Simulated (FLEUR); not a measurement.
## TbTe: cost and accuracy of the basis cutoff

Two starts of TbTe are run at each rung of the basis cutoff. Which rung is enough?

Main program and level: FLEUR MaX-R8.1; LDA (VWN) with U = 5.5 eV, J = 0.7 eV on Tb f; all-electron FLAPW, Dirac cores, scalar-relativistic bands.

**1. The structure**

It takes space group Fm-3m (No. 225, cubic). Conventional cell: a = 6.110 Å, b = 6.110 Å, c = 6.110 Å, α = 90.00°, β = 90.00°, γ = 90.00°. Tb has 6 Te at 3.06 Å nearest. Te has 6 Tb at 3.06 Å nearest. Farther neighbours and most contacts between anions are not listed.

Coordinates:

```xyz
2
Lattice="0.0000 3.0550 3.0550 3.0550 0.0000 3.0550 3.0550 3.0550 0.0000" Properties=species:S:1:pos:R:3 pbc="T T T"
Tb    0.0000    0.0000    0.0000
Te    3.0550    3.0550    3.0550
```

**2. Rung 1 (Kmax 2.16 1/bohr), start ferro +**

The ladder starts at a small basis and climbs, to see from where on the results stand still.

The file n_mmp_mat seeds the f occupations with whole cubic orbitals by Hund's first rule, so that the U acts from the first pass. inpgen writes inp.xml from crystal.txt; cutoffs, mixing, functional, smearing and local orbitals are then set in the file. The k list default-1 (kpts.xml, not shown) is a Γ-centred 6×6×6 mesh; where the ranks do not divide the number of points, some are split in two of half the weight.

Contents of inp.xml:

```
<?xml version="1.0" encoding="UTF-8" standalone="no"?>
<fleurInput fleurInputVersion="0.39">
   <comment>
      TbTe
   </comment>
   <calculationSetup>
      <cutoffs Kmax="2.16" Gmax="6.5" GmaxXC="6.5" numbands="0"/>
      <scfLoop itmax="130" minDistance="0.0001" maxIterBroyd="25" imix="Anderson" alpha="0.05" precondParam="0.0" spinf="2.0" sdNocoIR="T"/>
      <coreElectrons ctail="T" frcor="F" kcrel="0" coretail_lmax="0"/>
      <xcFunctional name="vwn" relativisticCorrections="F"/>
      <magnetism jspins="2"/>
      <soc l_soc="F" theta="0.0" phi="0.0" spav="F"/>
      <expertModes spex="0" secvar="F"/>
      <geometryOptimization l_f="F" forcealpha="1.0" forcemix="BFGS" epsdisp="0.00001" epsforce="0.00001"/>
      <ldaU l_linMix="F" mixParam="0.05" spinf="1.0"/>
   </calculationSetup>
   <cell>
      <bzIntegration valenceElectrons="35.0" mode="hist" fermiSmearingEnergy="0.00183747">
         <kPointListSelection listName="default-1"/>
         <xi:include xmlns:xi="http://www.w3.org/2001/XInclude" href="kpts.xml"> </xi:include>
      </bzIntegration>
      <xi:include xmlns:xi="http://www.w3.org/2001/XInclude" href="sym.xml"> </xi:include>
      <bulkLattice scale="1.0">
         <bravaisMatrix>
            <row-1>    0.0000000000000000     5.7731133106529997     5.7731133106529997</row-1>
            <row-2>    5.7731133106529997     0.0000000000000000     5.7731133106529997</row-2>
            <row-3>    5.7731133106529997     5.7731133106529997     0.0000000000000000</row-3>
         </bravaisMatrix>
      </bulkLattice>
   </cell>
   <atomSpecies>
      <species name="Terbium (T6.000" element="Tb" atomicNumber="65">
         <mtSphere radius="2.8" gridPoints="925" logIncrement="0.014"/>
         <atomicCutoffs lmax="10" lnonsphr="8"/>
         <electronConfig flipSpins="F">
            <coreConfig>(1s1/2) (2s1/2) (2p1/2) (2p3/2) (3s1/2) (3p1/2) (3p3/2) (4s1/2) (3d3/2) (3d5/2) (4p1/2) (4p3/2) (4d3/2) (4d5/2)</coreConfig>
            <valenceConfig>(5s1/2) (5p1/2) (5p3/2) (6s1/2) (4f5/2) (4f7/2)</valenceConfig>
            <stateOccupation state="(4f5/2)" spinUp="3.0" spinDown="0.8571428571429"/>
            <stateOccupation state="(4f7/2)" spinUp="4.0" spinDown="1.1428571428571"/>
         </electronConfig>
         <energyParameters s="6" p="6" d="5" f="4"/>
         <ldaU l="3" U="5.5" J="0.7" l_amf="F"/>
         <lo type="SCLO" l="0" n="5" eDeriv="0"/>
         <lo type="SCLO" l="1" n="5" eDeriv="0"/>
      </species>
      <species name="Tellurium (Te)" element="Te" atomicNumber="52">
         <mtSphere radius="2.8" gridPoints="925" logIncrement="0.014"/>
         <atomicCutoffs lmax="10" lnonsphr="8"/>
         <electronConfig flipSpins="F">
            <coreConfig>(1s1/2) (2s1/2) (2p1/2) (2p3/2) (3s1/2) (3p1/2) (3p3/2) (4s1/2) (3d3/2) (3d5/2) (4p1/2) (4p3/2)</coreConfig>
            <valenceConfig>(5s1/2) (4d3/2) (4d5/2) (5p1/2) (5p3/2)</valenceConfig>
            <stateOccupation state="(5p1/2)" spinUp="0.666667" spinDown="0.666667"/>
            <stateOccupation state="(5p3/2)" spinUp="1.333333" spinDown="1.333333"/>
         </electronConfig>
         <energyParameters s="5" p="5" d="5" f="4"/>
         <lo type="SCLO" l="2" n="4" eDeriv="0"/>
      </species>
   </atomSpecies>
   <atomGroups>
      <atomGroup species="Terbium (T6.000">
         <relPos label="                   1">.0000000000 .0000000000 .0000000000</relPos>
         <force calculate="T" relaxXYZ="TTT"/>
      </atomGroup>
      <atomGroup species="Tellurium (Te)">
         <relPos label="                   2">1.000/2.000 1.000/2.000 1.000/2.000</relPos>
         <force calculate="T" relaxXYZ="TTT"/>
      </atomGroup>
   </atomGroups>
   <output dos="F" band="F" slice="F">
      <bandDOS minEnergy="-.5*Htr" maxEnergy="0.5*Htr" sigma="0.015" storeEVData="T"/>
      <plotting iplot="0" polar="F">
         <plot TwoD="T" vec1="  1.0  0.0  0.0" vec2="  0.0  1.0  0.0" vec3="  0.0  0.0  1.0" zero="  0.0  0.0  0.0" file="plot"/>
      </plotting>
      <moessbauerParams electricFieldGradient="F" isomerShift="F" coreHyperfine="F" valenceHyperfine="F"/>
   </output>
</fleurInput>
```

Contents of crystal.txt:

```
TbTe
&input film=F cartesian=F /
0.00000000000  3.05500000000  3.05500000000
3.05500000000  0.00000000000  3.05500000000
3.05500000000  3.05500000000  0.00000000000
1.8897261246
1.0 1.0 1.0

2
65 0.00000000000  0.00000000000  0.00000000000 : 6.000
52 0.50000000000  0.50000000000  0.50000000000

&kpt div1=6 div2=6 div3=6 gamma=T /
```

On the command line:

```console
> OMP_NUM_THREADS=1 inpgen -f crystal.txt > inpgen.log  # inp.xml is then edited as shown
> OMP_NUM_THREADS=1 mpirun -n 4 fleur_MPI > fleur.log
```

Output:

```text
Welcome to FLEUR        (www.flapw.de)
      MaX-Release 8.1          (www.max-centre.eu)

 ========== k-point set info ==========
 Selected k-point list: default-1
 k-point list type: mesh
 6 x 6 x 6
 Number of k points: 16

 ------------Calculation Setup---------------------------
 Number of MPI-tasks      :            4
 Number of PE/node        :            4
 Number of OMP-threads    :            1
 k-points in parallel     :            4
 pe's per k-point         :            1
 No of k-point loops      :            4
 Eigenvalue solver        :       lapack
 Number of basis functions:           92
 Approximate size of matrices (H+S) per k-point:         0.000 GB
 --------------------------------------------------------
 Iteration:     1   Distance:      56.16931847 me/bohr^3
 Iteration:     2   Distance:      33.34572032 me/bohr^3
 Iteration:     3   Distance:      28.28062440 me/bohr^3
 Iteration:     4   Distance:      23.21953719 me/bohr^3
 Iteration:     5   Distance:      19.33169168 me/bohr^3
 Iteration:     6   Distance:      18.08172465 me/bohr^3
 Iteration:     7   Distance:      11.84647769 me/bohr^3
 Iteration:     8   Distance:       5.67925057 me/bohr^3
 Iteration:     9   Distance:       3.02163464 me/bohr^3
 Iteration:    10   Distance:       2.67463292 me/bohr^3
 Iteration:    11   Distance:       1.21402640 me/bohr^3
 Iteration:    12   Distance:       1.28297739 me/bohr^3
 Iteration:    13   Distance:       0.49995744 me/bohr^3
 Iteration:    14   Distance:       0.61347322 me/bohr^3
 Iteration:    15   Distance:       0.04092203 me/bohr^3
 Iteration:    16   Distance:       0.12277054 me/bohr^3
 Iteration:    17   Distance:       0.07503461 me/bohr^3
 Iteration:    18   Distance:       0.03933184 me/bohr^3
 Iteration:    19   Distance:       0.00112351 me/bohr^3
 Iteration:    20   Distance:       0.00218256 me/bohr^3
 Iteration:    21   Distance:       0.00181262 me/bohr^3
 Iteration:    22   Distance:       0.00020642 me/bohr^3
 Iteration:    23   Distance:       0.00005986 me/bohr^3

 ********************************************************************
 Run finished successfully
 Stop message:
   all done
 ********************************************************************

--- out.xml (last complete iteration) ---
<iteration numberForCurrentRun="   23" overallNumber="   23">
         [... left out ...]
         <bandgap value="0.0231433018" units="eV"/>
         <sumValenceSingleParticleEnergies value="-16.4336037441" units="Htr"/>
         <FermiEnergy value="0.2613758173" units="Htr"/>
         <valenceDensity>
            <mtCharges spin="1">
               <mtCharge atomType="1" total="11.2349227" s="1.0739709" p="2.9840929" d="0.3684751" f="6.8018485"/>
               <mtCharge atomType="2" total="7.3605049" s="0.8079901" p="1.4993490" d="5.0215592" f="0.0156381"/>
            </mtCharges>
            <mtCharges spin="2">
               <mtCharge atomType="1" total="5.8587811" s="1.0669102" p="2.9693595" d="0.2967068" f="1.5208161"/>
               <mtCharge atomType="2" total="7.3592860" s="0.8094784" p="1.5206236" d="5.0154373" f="0.0079091"/>
            </mtCharges>
            <spinDependentCharge spin="1" total="20.2637984" interstitial="1.6683708" mtSpheres="18.5954276"/>
            <spinDependentCharge spin="2" total="14.7362016" interstitial="1.5181344" mtSpheres="13.2180672"/>
            <totalCharge value="35.0000000000"/>
         </valenceDensity>
         [... left out ...]
         <magneticMomentsInMTSpheres units="muBohr">
            <globalMagMoment atomType="1" vec="0.00000   0.00000   5.37614"/>
            <localMagMoment atomType="1" vec="0.00000   0.00000   5.37614"/>
            <globalMagMoment atomType="2" vec="0.00000   0.00000   0.00122"/>
            <localMagMoment atomType="2" vec="0.00000   0.00000   0.00122"/>
         </magneticMomentsInMTSpheres>
         [... left out ...]
         <totalEnergy value="   -18502.4799925717" units="Htr">
            <sumOfEigenvalues value="   -11329.6044524518">
               <coreElectrons value="-11313.1708487077"/>
               <valenceElectrons value="-16.4336037441"/>
            </sumOfEigenvalues>
            <densityCoulombPotentialIntegral value="-30759.0528256697"/>
            <densityEffectivePotentialIntegral value="-31316.5455610104"/>
            <chargeDenXCDenIntegral value="-420.2185188251"/>
            <FockExchangeEnergyValence value="0.0000000000"/>
            <FockExchangeEnergyCore value="0.0000000000"/>
         [... left out ...]
            <dftUCorrection value="-0.6780005651"/>
            <tkbTimesEntropy value="0.0016008114"/>
            <freeEnergy value="-18502.4815933831"/>
            <extrapolationTo0K value="-18502.4807929774"/>
         </totalEnergy>
         [... left out ...]
         <ldaUDensityMatrixConvergence>
            <distance spin="1" distance="0.000000"/>
            <distance spin="2" distance="0.000004"/>
         </ldaUDensityMatrixConvergence>
         <densityConvergence units="me/bohr^3">
            <chargeDensity spin="1" distance="0.0000025039"/>
            <chargeDensity spin="2" distance="0.0000594473"/>
            <overallChargeDensity distance="0.0000591401"/>
            <spinDensity distance="0.0000598577"/>
         </densityConvergence>
      </iteration>
```

Run time: 11 s. Hardware: 4 MPI ranks of Intel Xeon Platinum 8488C (Sapphire Rapids), shared host; peak memory 0.23 GiB; 42 s of CPU time.

Read from the output:

- free energy: -503478.1731 eV
- program's band gap on this mesh (in a metal only a level spacing): 0.02314 eV
- magnetization: 5.528 μB
- final state: ferromagnetic
- largest moment: 5.376 μB

After 23 cycles the largest moment stands at 5.38 μB.

**3. Rung 1 (Kmax 2.16 1/bohr), start antiferro q=(0,1/2,1/2) +-**

The second start gives the energy difference between the two end states, the quantity that is followed up the ladder. Its q is in fractions of the primitive cell's reciprocal vectors.

The k list default-1 (kpts.xml, not shown) is a Γ-centred 6×3×6 mesh.

Edit inp.xml of step 2 so:

```diff
@@ -17,3 +17,3 @@
    <cell>
-      <bzIntegration valenceElectrons="35.0" mode="hist" fermiSmearingEnergy="0.00183747">
+      <bzIntegration valenceElectrons="70.0" mode="hist" fermiSmearingEnergy="0.00183747">
          <kPointListSelection listName="default-1"/>
@@ -25,4 +25,4 @@
             <row-1>    0.0000000000000000     5.7731133106529997     5.7731133106529997</row-1>
-            <row-2>    5.7731133106529997     0.0000000000000000     5.7731133106529997</row-2>
-            <row-3>    5.7731133106529997     5.7731133106529997     0.0000000000000000</row-3>
+            <row-2>   11.5462266213059994     0.0000000000000000    11.5462266213059994</row-2>
+            <row-3>   11.5462266213059994     5.7731133106529997     5.7731133106529997</row-3>
          </bravaisMatrix>
@@ -39,2 +39,16 @@
             <stateOccupation state="(4f7/2)" spinUp="4.0" spinDown="1.1428571428571"/>
+         </electronConfig>
+         <energyParameters s="6" p="6" d="5" f="4"/>
+         <ldaU l="3" U="5.5" J="0.7" l_amf="F"/>
+         <lo type="SCLO" l="0" n="5" eDeriv="0"/>
+         <lo type="SCLO" l="1" n="5" eDeriv="0"/>
+      </species>
+      <species name="Terbium (T-6.000" element="Tb" atomicNumber="65">
+         <mtSphere radius="2.8" gridPoints="925" logIncrement="0.014"/>
+         <atomicCutoffs lmax="10" lnonsphr="8"/>
+         <electronConfig flipSpins="F">
+            <coreConfig>(1s1/2) (2s1/2) (2p1/2) (2p3/2) (3s1/2) (3p1/2) (3p3/2) (4s1/2) (3d3/2) (3d5/2) (4p1/2) (4p3/2) (4d3/2) (4d5/2)</coreConfig>
+            <valenceConfig>(5s1/2) (5p1/2) (5p3/2) (6s1/2) (4f5/2) (4f7/2)</valenceConfig>
+            <stateOccupation state="(4f5/2)" spinUp="0.8571428571429" spinDown="3.0"/>
+            <stateOccupation state="(4f7/2)" spinUp="1.1428571428571" spinDown="4.0"/>
          </electronConfig>
@@ -63,4 +77,12 @@
       </atomGroup>
+      <atomGroup species="Terbium (T-6.000">
+         <relPos label="                   2">.0000000000 1.000/2.000 .0000000000</relPos>
+         <force calculate="T" relaxXYZ="TTT"/>
+      </atomGroup>
       <atomGroup species="Tellurium (Te)">
-         <relPos label="                   2">1.000/2.000 1.000/2.000 1.000/2.000</relPos>
+         <relPos label="                   3">1.000/2.000 .0000000000 1.000/2.000</relPos>
+         <force calculate="T" relaxXYZ="TTT"/>
+      </atomGroup>
+      <atomGroup species="Tellurium (Te)">
+         <relPos label="                   4">1.000/2.000 1.000/2.000 1.000/2.000</relPos>
          <force calculate="T" relaxXYZ="TTT"/>
```

Contents of crystal.txt:

```
TbTe
&input film=F cartesian=F /
0.00000000000  3.05500000000  3.05500000000
6.11000000000  0.00000000000  6.11000000000
6.11000000000  3.05500000000  3.05500000000
1.8897261246
1.0 1.0 1.0

4
65 0.00000000000  0.00000000000  0.00000000000 : 6.000
65 0.00000000000  0.50000000000  0.00000000000 : -6.000
52 0.50000000000  0.00000000000  0.50000000000
52 0.50000000000  0.50000000000  0.50000000000

&kpt div1=6 div2=3 div3=6 gamma=T /
```

Output:

```text
[banner, memory and clock lines left out]
Welcome to FLEUR        (www.flapw.de)
      MaX-Release 8.1          (www.max-centre.eu)

 ========== k-point set info ==========
 Selected k-point list: default-1
 k-point list type: mesh
 0 x 0 x 0
 Number of k points: 36

 [... set-up left out ...]
 Iteration:     1   Distance:      56.09298925 me/bohr^3
 Iteration:     2   Distance:      33.25138039 me/bohr^3
 Iteration:     3   Distance:      28.38684730 me/bohr^3
 Iteration:     4   Distance:      22.77137068 me/bohr^3
 Iteration:     5   Distance:      19.24713178 me/bohr^3
 Iteration:     6   Distance:      19.08883440 me/bohr^3
 Iteration:     7   Distance:       9.68988265 me/bohr^3
 Iteration:     8   Distance:      15.13993513 me/bohr^3
[... lines left out ...]
[... 17 iterations left out ...]
[... lines left out ...]
 Iteration:    32   Distance:       0.00110448 me/bohr^3
 Iteration:    33   Distance:       0.00048785 me/bohr^3
 Iteration:    34   Distance:       0.00048383 me/bohr^3
 Iteration:    35   Distance:       0.00017449 me/bohr^3
 Iteration:    36   Distance:       0.00030932 me/bohr^3
 Iteration:    37   Distance:       0.00009833 me/bohr^3

 ********************************************************************
 Run finished successfully
 Stop message:
   all done
 ********************************************************************

--- out.xml (last complete iteration) ---
<iteration numberForCurrentRun="   37" overallNumber="   37">
         [... left out ...]
         <bandgap value="0.0000020544" units="eV"/>
         <sumValenceSingleParticleEnergies value="-32.9225296292" units="Htr"/>
         <FermiEnergy value="0.2611079368" units="Htr"/>
         [... left out ...]
         <magneticMomentsInMTSpheres units="muBohr">
            <globalMagMoment atomType="1" vec="0.00000   0.00000   5.37618"/>
            <globalMagMoment atomType="2" vec="0.00000   0.00000  -5.37618"/>
            <globalMagMoment atomType="3" vec="0.00000   0.00000   0.00010"/>
            <globalMagMoment atomType="4" vec="0.00000   0.00000  -0.00010"/>
         </magneticMomentsInMTSpheres>
         [... left out ...]
         <totalEnergy value="   -37004.9631816564" units="Htr">
            <sumOfEigenvalues value="   -22659.4976727066">
               <coreElectrons value="-22626.5751430774"/>
               <valenceElectrons value="-32.9225296292"/>
            </sumOfEigenvalues>
         [... left out ...]
            <freeEnergy value="-37004.9665632609"/>
            <extrapolationTo0K value="-37004.9648724587"/>
         </totalEnergy>
         [... left out ...]
         <ldaUDensityMatrixConvergence>
            <distance spin="1" distance="0.000017"/>
            <distance spin="2" distance="0.000008"/>
         </ldaUDensityMatrixConvergence>
         <densityConvergence units="me/bohr^3">
            <chargeDensity spin="1" distance="0.0000881970"/>
            <chargeDensity spin="2" distance="0.0000413368"/>
            <overallChargeDensity distance="0.0000983323"/>
            <spinDensity distance="0.0000964657"/>
         </densityConvergence>
      </iteration>
```

Run time: 75 s. Hardware: 4 MPI ranks; peak memory 0.52 GiB; 5 min of CPU time.

Spin moment in the muffin-tin sphere by atom:

| atom | spin moment in the muffin-tin sphere (μB) |
| --- | --- |
| Tb1 | 5.38 |
| Tb2 | -5.38 |
| Te3 | 0.00 |
| Te4 | 0.00 |

This step gave:

- free energy: -1006956.4382 eV
- program's band gap on this mesh (in a metal only a level spacing): 2.05e-6 eV
- magnetization: 0 μB
- final state: antiferromagnetic

This start lies -45.9 meV a seeded atom from the first; its largest moment is 5.38 μB.

(Continued in part 2 of 4.)

[Logs and program files are shortened in this print: banners, set-up blocks, solver, clock and traceback lines can be left out without a mark of their own.]

[Logs are printed without paths, hosts, clocks, repeated set-up lines and the standing remarks that a program may print on its own settings, such as how far it seeks lower states.]

[Hosts, paths, dates, database ids (printed as entryN), source tags and the programs' standing remarks are cut or masked in the printed files.]

[Where a cell is said to come from a database of computed structures, the database is the Materials Project.]
